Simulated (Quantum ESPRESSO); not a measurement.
# Collinear magnetic orders of BaCoS2 with Quantum ESPRESSO, part 2 of 2

Wanted: the moments of BaCoS2 and the energy of each order that was tried.

Quantum ESPRESSO 7.5; PBE with U = 3.5 eV on Co d (ortho-atomic projectors); plane waves with GBRV 1.5 PBE potentials, no spin-orbit coupling.

So far, absolute magnetization (μB): step 2 (start 1: ferro ++) 5.97.

## 3. Start 2: antiferro +−

File pw.in:

```
&CONTROL
  calculation = 'scf'
  prefix = 'pwscf'
  outdir = './tmp'
  pseudo_dir = './pseudo'
  disk_io = 'nowf'
/
&SYSTEM
  ibrav = 0
  celldm(1) = 8
  nat = 8
  ntyp = 4
  ecutwfc = 40
  ecutrho = 280
  nbnd = 51
  occupations = 'smearing'
  smearing = 'fd'
  degauss = 0.00367493
  nspin = 2
  starting_magnetization(1) = 0
  starting_magnetization(2) = 0.1765
  starting_magnetization(3) = -0.1765
  starting_magnetization(4) = 0
/
&ELECTRONS
  conv_thr = 1.6d-08
  electron_maxstep = 150
  mixing_beta = 0.3
/
ATOMIC_SPECIES
Ba    137.3270 ba_pbe_v1.uspp.F.UPF
Co1    58.9332 co_pbe_v1.2.uspp.F.UPF
Co2    58.9332 co_pbe_v1.2.uspp.F.UPF
S      32.0600 s_pbe_v1.4.uspp.F.UPF
CELL_PARAMETERS alat
   0.7607683054095   -0.7668272397966    0.0000000000000
   0.7607683054095    0.7668272397966    0.0000000000000
   0.0000000000000    0.0000000000000    2.1119106737286
ATOMIC_POSITIONS crystal
Ba      0.7500000000    0.2500000000    0.1981000000
Ba      0.2500000000    0.7500000000    0.8019000000
Co1     0.7500000000    0.2500000000    0.5932000000
Co2     0.2500000000    0.7500000000    0.4068000000
S       0.7500000000    0.2500000000    0.8496000000
S       0.2500000000    0.7500000000    0.1504000000
S       0.7500000000    0.7500000000    0.5000000000
S       0.2500000000    0.2500000000    0.5000000000
K_POINTS automatic
6 6 6 0 0 0
HUBBARD {ortho-atomic}
U Co1-3d 3.5000
U Co2-3d 3.5000
```

On the command line:

```
$ OMP_NUM_THREADS=1 mpirun -n 4 pw.x -nk 4 -in pw.in > pw.out
```

Output:

```text
[banner, memory and clock lines left out]
Program PWSCF v.7.5 starts

     Message from routine setup:
     using ibrav=0 with symmetry is DISCOURAGED, use correct ibrav instead

     bravais-lattice index     =            0
     lattice parameter (alat)  =       8.0000  a.u.
     unit-cell volume          =    1261.6109 (a.u.)^3
     number of atoms/cell      =            8
     number of atomic types    =            4
     number of electrons       =        78.00
     number of Kohn-Sham states=           51
     kinetic-energy cutoff     =      40.0000  Ry
     charge density cutoff     =     280.0000  Ry
     scf convergence threshold =      1.6E-08
     mixing beta               =       0.3000
     number of iterations used =            8  plain     mixing
     Exchange-correlation=  SLA  PW   PBX  PBC
                           (   1   4   3   4   0   0   0)
     Hubbard projectors: ortho-atomic
     Hubbard parameters of DFT+U (Dudarev formulation) in eV:
     U(Co1-3d) =  3.5000
     U(Co2-3d) =  3.5000

     Internal variables: lda_plus_u =T, lda_plus_u_kind = 0

     Internal variables: orbital_resolved =F, hub_pot_fix =F, apply_U = F

     celldm(1)=   8.000000  celldm(2)=   0.000000  celldm(3)=   0.000000
     celldm(4)=   0.000000  celldm(5)=   0.000000  celldm(6)=   0.000000

     crystal axes: (cart. coord. in units of alat)
               a(1) = (   0.760768  -0.766827   0.000000 )
               a(2) = (   0.760768   0.766827   0.000000 )
               a(3) = (   0.000000   0.000000   2.111911 )

     reciprocal axes: (cart. coord. in units 2 pi/alat)
               b(1) = (  0.657230 -0.652037  0.000000 )
               b(2) = (  0.657230  0.652037 -0.000000 )
               b(3) = ( -0.000000  0.000000  0.473505 )

     PseudoPot. # 1 for Ba read from file:
     ba_pbe_v1.uspp.F.UPF
     Pseudo is Ultrasoft + core correction, Zval = 10.0

     PseudoPot. # 2 for Co read from file:
     co_pbe_v1.2.uspp.F.UPF
     Pseudo is Ultrasoft + core correction, Zval = 17.0

     PseudoPot. # 3 for Co read from file:
     co_pbe_v1.2.uspp.F.UPF
     Pseudo is Ultrasoft + core correction, Zval = 17.0

     PseudoPot. # 4 for S  read from file:
     s_pbe_v1.4.uspp.F.UPF
     Pseudo is Ultrasoft + core correction, Zval =  6.0

     atomic species   valence    mass     pseudopotential
     Ba               10.00   137.32700     Ba( 1.00)
     Co1              17.00    58.93320     Co( 1.00)
     Co2              17.00    58.93320     Co( 1.00)
     S                 6.00    32.06000     S ( 1.00)

     Starting magnetic structure
     atomic species   magnetization
     Ba              0.000
     Co1             0.176
     Co2            -0.176
     S               0.000

      4 Sym. Ops. (no inversion) found ( 2 have fractional translation)

   Cartesian axes

     site n.     atom                  positions (alat units)
         1        Ba     tau(   1) = (   0.7607683  -0.3834136   0.4183695  )
         2        Ba     tau(   2) = (   0.7607683   0.3834136   1.6935412  )
         3        Co1    tau(   3) = (   0.7607683  -0.3834136   1.2527854  )
         4        Co2    tau(   4) = (   0.7607683   0.3834136   0.8591253  )
         5        S      tau(   5) = (   0.7607683  -0.3834136   1.7942793  )
         6        S      tau(   6) = (   0.7607683   0.3834136   0.3176314  )
         7        S      tau(   7) = (   1.1411525  -0.0000000   1.0559553  )
         8        S      tau(   8) = (   0.3803842   0.0000000   1.0559553  )

     number of k points=    52  Fermi-Dirac smearing, width (Ry)=  0.0037
                       cart. coord. in units 2pi/alat
        k(    1) = (   0.0000000   0.0000000   0.0000000), wk =   0.0046296
        k(    2) = (   0.0000000   0.0000000   0.0789175), wk =   0.0092593
        k(    3) = (   0.0000000   0.0000000   0.1578350), wk =   0.0092593
        k(    4) = (   0.0000000   0.0000000  -0.2367524), wk =   0.0046296
        k(    5) = (   0.1095384   0.1086729   0.0000000), wk =   0.0185185
        [... 47 further k-points ...]

     Dense  grid:    99833 G-vectors     FFT dimensions: (  48,  48,  90)

     Smooth grid:    43153 G-vectors     FFT dimensions: (  36,  36,  72)

     Check: negative core charge=   -0.000011
     Generating pointlists ...
     new r_m :   0.3036 (alat units)  2.4288 (a.u.) for type    1
     new r_m :   0.2234 (alat units)  1.7869 (a.u.) for type    2
     new r_m :   0.2234 (alat units)  1.7869 (a.u.) for type    3
     new r_m :   0.2234 (alat units)  1.7869 (a.u.) for type    4

     Initial potential from superposition of free atoms

     starting charge      75.9698, renormalised to      78.0000

     negative rho (up, down):  9.787E-02 9.787E-02

     STARTING HUBBARD OCCUPATIONS:

     =================== HUBBARD OCCUPATIONS ===================
     ------------------------ ATOM    3 ------------------------
     Tr[ns(  3)] (up, down, total) =   5.00000  2.00000  7.00000
     Atomic magnetic moment for atom   3 =   3.00000
     [... lines left out ...]
     ------------------------ ATOM    4 ------------------------
     Tr[ns(  4)] (up, down, total) =   2.00000  5.00000  7.00000
     Atomic magnetic moment for atom   4 =  -3.00000
     [... lines left out ...]
     Number of occupied Hubbard levels =   14.0000

     Atomic wfc used for Hubbard projectors are orthogonalized

     Starting wfcs are   68 randomized atomic wfcs

     Self-consistent Calculation

     iteration #  1     ecut=    40.00 Ry     beta= 0.30
     Davidson diagonalization with overlap
     ethr =  1.00E-02,  avg # of iterations =  4.0

     =================== HUBBARD OCCUPATIONS ===================
     ------------------------ ATOM    3 ------------------------
     Tr[ns(  3)] (up, down, total) =   4.72626  1.32411  6.05037
     Atomic magnetic moment for atom   3 =   3.40214
     [... lines left out ...]
     ------------------------ ATOM    4 ------------------------
     Tr[ns(  4)] (up, down, total) =   1.32373  4.72629  6.05002
     Atomic magnetic moment for atom   4 =  -3.40257
     [... lines left out ...]
     Number of occupied Hubbard levels =   12.1004

     negative rho (up, down):  9.394E-02 9.394E-02

     total energy              =    -832.27444610 Ry
     estimated scf accuracy    <       6.37595983 Ry

     total magnetization       =    -0.00 Bohr mag/cell
     absolute magnetization    =     7.30 Bohr mag/cell

     iteration #  2     ecut=    40.00 Ry     beta= 0.30
     Davidson diagonalization with overlap
     ethr =  8.17E-03,  avg # of iterations =  3.5

     negative rho (up, down):  9.311E-02 9.311E-02

     total energy              =    -832.79135861 Ry
     estimated scf accuracy    <      13.30511421 Ry

     total magnetization       =     0.00 Bohr mag/cell
     absolute magnetization    =     1.50 Bohr mag/cell

     [... further iterations left out ...]

     iteration # 19     ecut=    40.00 Ry     beta= 0.30
     Davidson diagonalization with overlap
     ethr =  8.41E-11,  avg # of iterations =  2.1

     negative rho (up, down):  8.765E-02 8.765E-02

     total energy              =    -834.34155847 Ry
     estimated scf accuracy    <       0.00000002 Ry

     total magnetization       =    -0.00 Bohr mag/cell
     absolute magnetization    =     5.66 Bohr mag/cell

     iteration # 20     ecut=    40.00 Ry     beta= 0.30
     Davidson diagonalization with overlap
     ethr =  2.96E-11,  avg # of iterations =  2.4

     negative rho (up, down):  8.765E-02 8.765E-02

     Magnetic moment per site  (integrated on atomic sphere of radius R)
     atom   1 (R=0.304)  charge=  7.3948  magn=  0.0026
     atom   2 (R=0.304)  charge=  7.3948  magn= -0.0026
     atom   3 (R=0.223)  charge= 14.9412  magn=  2.4674
     atom   4 (R=0.223)  charge= 14.9412  magn= -2.4674
     atom   5 (R=0.223)  charge=  3.8018  magn=  0.0498
     atom   6 (R=0.223)  charge=  3.8018  magn= -0.0498
     atom   7 (R=0.223)  charge=  3.8201  magn= -0.0000
     atom   8 (R=0.223)  charge=  3.8201  magn= -0.0000

     End of self-consistent calculation

     =================== HUBBARD OCCUPATIONS ===================
     ------------------------ ATOM    3 ------------------------
     Tr[ns(  3)] (up, down, total) =   4.93739  2.40439  7.34178
     Atomic magnetic moment for atom   3 =   2.53299
     [... lines left out ...]
     ------------------------ ATOM    4 ------------------------
     Tr[ns(  4)] (up, down, total) =   2.40435  4.93739  7.34174
     Atomic magnetic moment for atom   4 =  -2.53304
     [... lines left out ...]
     Number of occupied Hubbard levels =   14.6835

     Number of k-points >= 100: set verbosity='high' to print the bands.

     the Fermi energy is     9.3208 ev

!    total energy              =    -834.34155849 Ry
     estimated scf accuracy    <          5.7E-09 Ry
     smearing contrib. (-TS)   =      -0.00089366 Ry
     internal energy E=F+TS    =    -834.34066483 Ry

     The total energy is F=E-TS. E is the sum of the following terms:
     one-electron contribution =    -689.96510205 Ry
     hartree contribution      =     376.02177457 Ry
     xc contribution           =    -154.93848288 Ry
     ewald contribution        =    -365.59050443 Ry
     Hubbard energy            =       0.13164996 Ry

     total magnetization       =    -0.00 Bohr mag/cell
     absolute magnetization    =     5.66 Bohr mag/cell

     convergence has been achieved in  20 iterations
```

It took 5.4 min on 4 MPI ranks of Arm Neoverse V1, shared host; peak memory 1.6 GiB.

Spin moment in the atom's sphere by atom:

```tsv
atom	spin moment in the atom's sphere (μB)
Ba1	0.00
Ba2	0.00
Co3	2.47
Co4	-2.47
S5	0.05
S6	-0.05
S7	0.00
S8	0.00
```

Read from the output:

```
smearing term TS       : 0.01216 eV
magnetization          : 0 μB
absolute magnetization : 5.66 μB
final state            : antiferromagnetic
```

Spin density in the ac plane of the conventional cell at fractional y = 0.250, with atoms of Ba and Co and S within 0.2 Å of it.

Values in e/Å³, 13 rows by 16 columns, each cell a mean:
```
 0.0  0.0  0.0  0.0  0.0  0.0  0.0  0.0  0.0  0.0  0.0  0.0  0.0  0.0  0.0  0.0
 0.0  0.0  0.0  0.0  0.0  0.0  0.0  0.0  0.0  0.0  0.0  0.0  0.0  0.0  0.0  0.0
 0.0  0.0  0.0  0.0  0.0  0.0  0.0  0.0  0.0  0.0  0.0  0.0  0.0  0.0  0.0  0.0
 0.0  0.0  0.0  0.0  0.0  0.0  0.0  0.0  0.0  0.0  0.0  0.0  0.0  0.0  0.0  0.0
 1.6  0.5  0.0  0.0  0.0  0.0  0.0  0.0  0.0  0.0  0.0  0.0  0.0  0.0  0.2  1.2
 3.9  0.6  0.0  0.0  0.0  0.0  0.0  0.0  0.0  0.0  0.0  0.0  0.0  0.0  0.1  2.4
 0.0  0.1  0.0  0.0  0.0  0.0 -0.1 -0.2 -0.1 -0.2  0.0  0.0  0.0  0.0  0.0  0.1
 0.0  0.0  0.0  0.0  0.0  0.0 -0.1 -2.9 -4.9 -0.7  0.0  0.0  0.0  0.0  0.0  0.0
 0.0  0.0  0.0  0.0  0.0  0.0 -0.1 -0.6 -0.5 -0.3  0.0  0.0  0.0  0.0  0.0  0.0
 0.0  0.0  0.0  0.0  0.0  0.0  0.0  0.0  0.0  0.0  0.0  0.0  0.0  0.0  0.0  0.0
 0.0  0.0  0.0  0.0  0.0  0.0  0.0  0.0  0.0  0.0  0.0  0.0  0.0  0.0  0.0  0.0
 0.0  0.0  0.0  0.0  0.0  0.0  0.0  0.0  0.0  0.0  0.0  0.0  0.0  0.0  0.0  0.0
 0.0  0.0  0.0  0.0  0.0  0.0  0.0  0.0  0.0  0.0  0.0  0.0  0.0  0.0  0.0  0.0
```
Columns run along a (6.4 Å), rows up along c (8.9 Å), edges of the conventional cell, whose origin can differ from the input's. Atoms in or near the plane, at fractional coordinates: Ba at (0.00, 0.20), Ba at (0.50, 0.80), Co at (0.00, 0.59), Co at (0.50, 0.41), S at (0.00, 0.85), S at (0.50, 0.15).

Valence density in the ac plane of the conventional cell at fractional y = 0.250, with atoms of Ba and Co and S within 0.2 Å of it. It is the smooth field of the valence electrons, not physical close to the nuclei.

Ten steps, logarithmic in the rise over the least value, from '_' (-1 e/Å³) to '@' (39 e/Å³), each cell a mean:
```
------::::::::::------::::::::------
--------::::------------::::--------
----------------======----::--------
--------------==----==--------------
--------------==::__--==------------
--------::----==----====------------
--------::::----======----::::------
==----::::::------------::::::----==
%%++----::::::::----::::::::::--==##
@@##==--::::::::::::::::::::----++@@
%%**------::::::------::::------==##
==--------------------------------==
----------------++**==--------------
::::::::::----++%%@@##------::::::::
::::::::::----++%%@@##----::::::::::
----::::::::----++**==----::::::----
--------::::------------::::::------
====----::::--------------::----====
..--==--------------------------==--
..--==--------------------------==::
====----------------------------====
--------::----------------::::------
----::::::::--------------::::::----
----::::::::::----------::::::::----
```
Columns run along a (6.4 Å), rows up along c (8.9 Å), edges of the conventional cell, whose origin can differ from the input's. Atoms in or near the plane, at fractional coordinates: Ba at (0.00, 0.20), Ba at (0.50, 0.80), Co at (0.00, 0.59), Co at (0.50, 0.41), S at (0.00, 0.85), S at (0.50, 0.15).

## 4. Run 3, typed as no spin polarisation

Edit pw.in of step 3 so:

```diff
@@ -11,3 +11,3 @@
   nat = 8
-  ntyp = 4
+  ntyp = 3
   ecutwfc = 40
@@ -18,7 +18,2 @@
   degauss = 0.00367493
-  nspin = 2
-  starting_magnetization(1) = 0
-  starting_magnetization(2) = 0.1765
-  starting_magnetization(3) = -0.1765
-  starting_magnetization(4) = 0
 /
@@ -31,4 +26,3 @@
 Ba    137.3270 ba_pbe_v1.uspp.F.UPF
-Co1    58.9332 co_pbe_v1.2.uspp.F.UPF
-Co2    58.9332 co_pbe_v1.2.uspp.F.UPF
+Co     58.9332 co_pbe_v1.2.uspp.F.UPF
 S      32.0600 s_pbe_v1.4.uspp.F.UPF
@@ -41,4 +35,4 @@
 Ba      0.2500000000    0.7500000000    0.8019000000
-Co1     0.7500000000    0.2500000000    0.5932000000
-Co2     0.2500000000    0.7500000000    0.4068000000
+Co      0.7500000000    0.2500000000    0.5932000000
+Co      0.2500000000    0.7500000000    0.4068000000
 S       0.7500000000    0.2500000000    0.8496000000
@@ -50,3 +44,2 @@
 HUBBARD {ortho-atomic}
-U Co1-3d 3.5000
-U Co2-3d 3.5000
+U Co-3d 3.5000
```

Output:

```text
     [... lines left out ...]
Program PWSCF v.7.5 starts
     [... lines left out ...]
     number of atoms/cell      =            8
     [... lines left out ...]
     number of electrons       =        78.00
     number of Kohn-Sham states=           51
     kinetic-energy cutoff     =      40.0000  Ry
     charge density cutoff     =     280.0000  Ry
     scf convergence threshold =      1.6E-08
     [... lines left out ...]
      8 Sym. Ops., with inversion, found ( 4 have fractional translation)
     [... lines left out ...]
     number of k points=    52  Fermi-Dirac smearing, width (Ry)=  0.0037
     [... lines left out ...]
     iteration # 15     ecut=    40.00 Ry     beta= 0.30
     [... lines left out ...]
     Tr[ns(  3)] =   7.75341
     [... lines left out ...]
     Tr[ns(  4)] =   7.75341
     [... lines left out ...]
     the Fermi energy is     8.2787 ev
!    total energy              =    -834.21243259 Ry
     estimated scf accuracy    <          7.6E-09 Ry
     smearing contrib. (-TS)   =      -0.00274801 Ry
     [... lines left out ...]
     convergence has been achieved in  15 iterations
```

It took 2.2 min on 4 MPI ranks; peak memory 1.2 GiB.

This step gave:

```yaml
smearing_term_ts: 0.03739 eV
final_state: non-magnetic (no spin polarisation)
```

## 5. Ranking

An order is kept where moments of 0.15 μB or more survive with the typed signs; meshes match where a doubled cell samples the same k points as the first cell.

Orders:

```tsv
start	final state	typed order kept	energy over the lowest (meV a seeded atom)	largest site moment (μB)	net moment (μB a cell of the first run)	mesh matched	CPU time (s)
ferro ++	ferromagnetic	yes	17.24	2.473	5.871	yes	1416
antiferro +-	antiferromagnetic	yes	0	2.467	0	yes	1292
no spin polarisation	non-magnetic	-	878.4	0	0	yes	523.7
```

## 6. Occupations of the corrected shells in the lowest state

Occupations of the Hubbard shells:

```tsv
block	type	shell	spin	electrons	occupation numbers
3	Co1	3d	up	4.937	0.979 0.987 0.990 0.990 0.991
3	Co1	3d	down	2.404	0.113 0.116 0.242 0.954 0.979
4	Co2	3d	up	2.404	0.113 0.115 0.243 0.954 0.979
4	Co2	3d	down	4.937	0.979 0.987 0.990 0.990 0.991
```

## 7. Results

| Item | Value |
| --- | --- |
| lowest state found | antiferromagnetic (from antiferro +-) |
| largest site moment | 2.47 μB |
| next state with moments | ferromagnetic, 17.2 meV a seeded atom higher |
| state without moments (under the same U) | 878 meV a seeded atom higher |

In words: Under a U the spinless run pays the Hubbard penalty of a partly filled shell, so its energy overstates what forming the moments gains. Only these 3 starts were compared; other wavevectors, canted and longer-period orders were not.

[Logs and program files are shortened in this print: banners, set-up blocks, solver, clock and traceback lines can be left out without a mark of their own.]

[Logs are printed without paths, hosts, clocks, repeated set-up lines and the standing remarks that a program may print on its own settings, such as how far it seeks lower states.]

[Hosts, paths, dates, database ids (printed as entryN), source tags and the programs' standing remarks are cut or masked in the printed files.]

[Where a cell is said to come from a database of computed structures, the database is the Materials Project.]
